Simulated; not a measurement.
# Bands, cutoff and cost in G0W0 for ZrO2 (P2_1/c), part 2 of 2

Aim: see how the G0W0 gap of ZrO2 (P2_1/c) on PBE moves with empty bands and screening cutoff, and what each rung costs.

G0W0 on PBE, plane waves, PAW; PAW set soft_1. Known limits of the many-body steps: not at the basis limit; no spin-orbit coupling; coarse k mesh.

So far. Step 4 (771 empty bands, screening to 180 eV): Against the run with 4×4×4 mesh, 358 empty bands, screening to 108 eV, PAW set soft_1 files, the gap moves by +0.07 eV. Step 5 (Changing the k mesh: 2×2×2 mesh, 358 empty bands …): Against the run with 4×4×4 mesh, 358 empty bands, screening to 108 eV, PAW set soft_1 files, the gap moves by −0.003 eV.

## Step 6: Changing the frequency model: 4×4×4 mesh, 358 empty bands, screening to 108 eV, plasmon pole, PAW set soft_1 files

A plasmon pole stands in for the full frequency dependence of the screening; this run shows what that costs in accuracy.

Input file input.yaml:

```yaml
crystal:
  lattice:
    - [5.1462, 0.0, 0.0]
    - [0.0, 5.2082, 0.0]
    - [-0.8543355407, 0.0, 5.2463940982]
  atoms:
    - { symbol: Zr, position: [0.2754, 0.0395, 0.2083] }
    - { symbol: Zr, position: [0.7246, 0.5395, 0.2917] }
    - { symbol: Zr, position: [0.7246, 0.9605, 0.7917] }
    - { symbol: Zr, position: [0.2754, 0.4605, 0.7083] }
    - { symbol: O, position: [0.07, 0.3317, 0.3447] }
    - { symbol: O, position: [0.93, 0.8317, 0.1553] }
    - { symbol: O, position: [0.93, 0.6683, 0.6553] }
    - { symbol: O, position: [0.07, 0.1683, 0.8447] }
    - { symbol: O, position: [0.4496, 0.7569, 0.4792] }
    - { symbol: O, position: [0.5504, 0.2569, 0.0208] }
    - { symbol: O, position: [0.5504, 0.2431, 0.5208] }
    - { symbol: O, position: [0.4496, 0.7431, 0.9792] }
kpoints:
  mp_grid: { grid: [4, 4, 4] }
hamiltonian:
  xc: pbe
  pseudopotentials: { kind: paw, paw: { folder: soft_1 } }
scf:
  occupations: { method: fixed }
gw:
  n_empty_bands: 358
  ecut_chi: 108
  qp_bands: [v4, c4]
  qp_kpoints: band_edges
  screening: { model: godby_needs }
```

Launch:

```
$ dft run input.yaml --threads 3 --pin off --max-ram 92160MiB --backend cuda --events-out ev --progress --plain --runs-dir out --devices 1 --max-vram 13GiB
```

Numbers of over 12 decimals in the logs are rounded to 6 here.

Log:

```text
GPUs: using 1 of 1 available (devices: 1).
[...]
GPU FFT provider: cuFFT
GPU libraries: cuBLAS 13.8.2, cuFFT 12.4.0, cuSOLVER 12.3.4
Crystal: 12 atoms, lattice volume = 140.616 Å³
Basis set: ecut = 420 eV, 2751 PW (Γ)
Bands: 60, of which v1, the nominal top of the filled ones, is band 48 counted from 1 (47 counted from 0)
Symmetry: 4 space group operations
[...]
k-points: 30 of 64
[...]
0    52     15.4393   -11.2875    -5.4322   -17.9364  0.8247    16.6637    16.6560  root
[...]
29    49     14.6255   -11.1586    -4.8408   -17.0481  0.8281    15.6788    15.6742  root
    29    50     14.6255   -11.1586    -4.8408   -17.0481  0.8281    15.6788    15.6742  root
    29    51     15.1447   -11.0425    -5.1574   -17.3201  0.8289    16.2705    16.2649  root
    29    52     15.1447   -11.0425    -5.1574   -17.3201  0.8289    16.2705    16.2649  root
[key lines of the parts left out:]
SCF converged after 9 iterations
Free energy (F): -21296.211661 eV
Fermi energy:    10.461781 eV
```

Elapsed: 1.7 min, on 1 × NVIDIA H100 80GB HBM3 (shared by 6 runs) with 3 threads of AMD EPYC 7R13 (Zen 3), shared host; peak memory 3.1 GiB; 3.5 min of CPU time.

This step gave:

- bands summed: 406
- plasmon-pole fit frequency: 30.68 eV
- RPA ε∞ on this mesh (eigenvalues): 4.745, 5.199, 5.200
- plane waves in the screening matrix: 363
- G0W0 gap on the mesh: 5.127 eV
- k of the valence top: 0, 0, 0
- k of the conduction bottom: -0.5, 0, 0
- starting gap on the mesh: 3.712 eV
- least direct G0W0 gap on the computed points: 5.217 eV

Against the run with 4×4×4 mesh, 358 empty bands, screening to 108 eV, PAW set soft_1 files, the gap moves by −0.010 eV.

## Step 7: Changing the files: 4×4×4 mesh, 358 empty bands, screening to 108 eV, hard PAW files

Other atomic data (hard PAW) test the pseudisation: the cutoff goes from 420 to 930 eV, with the same valence electrons.

This step: G0W0 on PBE, plane waves, PAW.

input.yaml: that of step 6 with these lines changed.

```diff
@@ -22,3 +22,3 @@
   xc: pbe
-  pseudopotentials: { kind: paw, paw: { folder: soft_1 } }
+  pseudopotentials: { kind: paw, source: dft }
 scf:
@@ -30,2 +30,2 @@
   qp_kpoints: band_edges
-  screening: { model: godby_needs }
+  screening: { model: contour_deformation }
```

Log:

```text
GPUs: using 1 of 1 available (devices: 1).
[...]
GPU FFT provider: cuFFT
GPU libraries: cuBLAS 13.8.2, cuFFT 12.4.0, cuSOLVER 12.3.4
Crystal: 12 atoms, lattice volume = 140.616 Å³
Basis set: ecut = 930 eV, 9091 PW (Γ)
Bands: 60, of which v1, the nominal top of the filled ones, is band 48 counted from 1 (47 counted from 0)
Symmetry: 4 space group operations
[...]
k-points: 30 of 64
[...]
0    52     15.3997   -11.2808    -5.5124   -17.9283  0.7885    16.5520    16.5347  root
[...]
29    49     14.5831   -11.1508    -4.8862   -17.0389  0.7994    15.5958    15.5850  root
    29    50     14.5831   -11.1508    -4.8862   -17.0389  0.7994    15.5958    15.5850  root
    29    51     15.1020   -11.0311    -5.2113   -17.3069  0.7977    16.1796    16.1664  root
    29    52     15.1020   -11.0311    -5.2113   -17.3069  0.7977    16.1796    16.1664  root
[key lines of the parts left out:]
SCF converged after 9 iterations
Free energy (F): -21298.660452 eV
Fermi energy:    10.422860 eV
```

Wall time 2.1 min (1 × NVIDIA H100 80GB HBM3 (shared by 6 runs) with 3 threads); peak memory 3.6 GiB.

Numbers from this step:

| Property | Result |
| --- | --- |
| bands summed | 406 |
| RPA ε∞ on this mesh (eigenvalues) | 4.747, 5.201, 5.202 |
| plane waves in the screening matrix | 363 |
| G0W0 gap on the mesh | 5.138 eV |
| k of the valence top | 0, 0, 0 |
| k of the conduction bottom | -0.5, 0, 0 |
| starting gap on the mesh | 3.706 eV |
| least direct G0W0 gap on the computed points | 5.224 eV |

Against the run with 4×4×4 mesh, 358 empty bands, screening to 108 eV, PAW set soft_1 files, the gap moves by +0.001 eV.

## Step 8: Convergence and cost

Times are wall times on 1 × NVIDIA H100 80GB HBM3 (shared by 6 runs) with 3 threads of AMD EPYC 7R13 (Zen 3), shared host, good to a factor of about two.

```tsv
mesh	files	frequency	bands summed	cutoff (eV)	start (eV)	G0W0 (eV)	time	host memory (GiB)
4×4×4	PAW set soft_1	contour deformation	174	54	3.712	5.284	33 s	1.4
4×4×4	PAW set soft_1	contour deformation	406	108	3.712	5.138	78 s	2.2
4×4×4	PAW set soft_1	contour deformation	819	180	3.712	5.204	3 min	4.6
2×2×2	PAW set soft_1	contour deformation	406	108	3.707	5.134	17 s	1.3
4×4×4	PAW set soft_1	plasmon pole	406	108	3.712	5.127	1.7 min	3.1
4×4×4	hard PAW	contour deformation	406	108	3.706	5.138	2.1 min	3.6
```

The parts of the quasiparticle energy at the two band edges (eV; QP = start + Σx + Σc − Vxc):

```tsv
run	edge	start	Σx	Σc	Vxc	Z	QP
174 bands	valence top	10.46	-25.78	4.97	-20.62	0.76	10.27
174 bands	conduction bottom	14.17	-11.05	-4.43	-16.86	0.81	15.56
406 bands	valence top	10.46	-25.78	4.72	-20.62	0.75	10.03
406 bands	conduction bottom	14.17	-11.05	-4.82	-16.86	0.80	15.16
819 bands	valence top	10.46	-25.78	4.49	-20.62	0.75	9.79
819 bands	conduction bottom	14.17	-11.05	-4.99	-16.86	0.80	14.99
```

## Step 9: Results

| Item | Value |
| --- | --- |
| 174 bands, 54 eV | 5.284 eV |
| 406 bands, 108 eV | 5.138 eV |
| 819 bands, 180 eV | 5.204 eV |
| mesh and start | 4×4×4, PBE |

**Reading.** From 174 to 819 bands the gap moves by −0.08 eV while the time grows 5.4-fold. Σc changes by −0.48 eV at the valence top and −0.56 eV at the conduction bottom, so the levels themselves move more than the gap between them. The gap turns back along the series, so no limit is drawn from it. On the 2×2×2 mesh in place of 4×4×4 the gap differs by −0.003 eV, of which −0.004 eV is already in the start. The plasmon-pole model gives −0.01 eV against contour deformation, 1 % of the correction, and saved no time in this program. Hard PAW files move the gap by +0.001 eV at equal bands and cutoff, −0.01 eV of it in the start. The many-body steps are scalar-relativistic: spin-orbit coupling is not in them.

[Paths, hosts, dates, memory and timing lines, banners, echoed tables and standing remarks are left out of the program output.]

[Logs are printed without paths, hosts, clocks, repeated set-up lines and the standing remarks that a program may print on its own settings, such as how far it seeks lower states.]

[Runs of the session that timed out or met a known fault of the program may be left out.]

[Cells called generated may have been cut or substituted from an entry of the Crystallography Open Database or the Materials Project.]

[Hosts, paths, dates, database ids (printed as entryN), source tags and the programs' standing remarks are cut or masked in the printed files.]
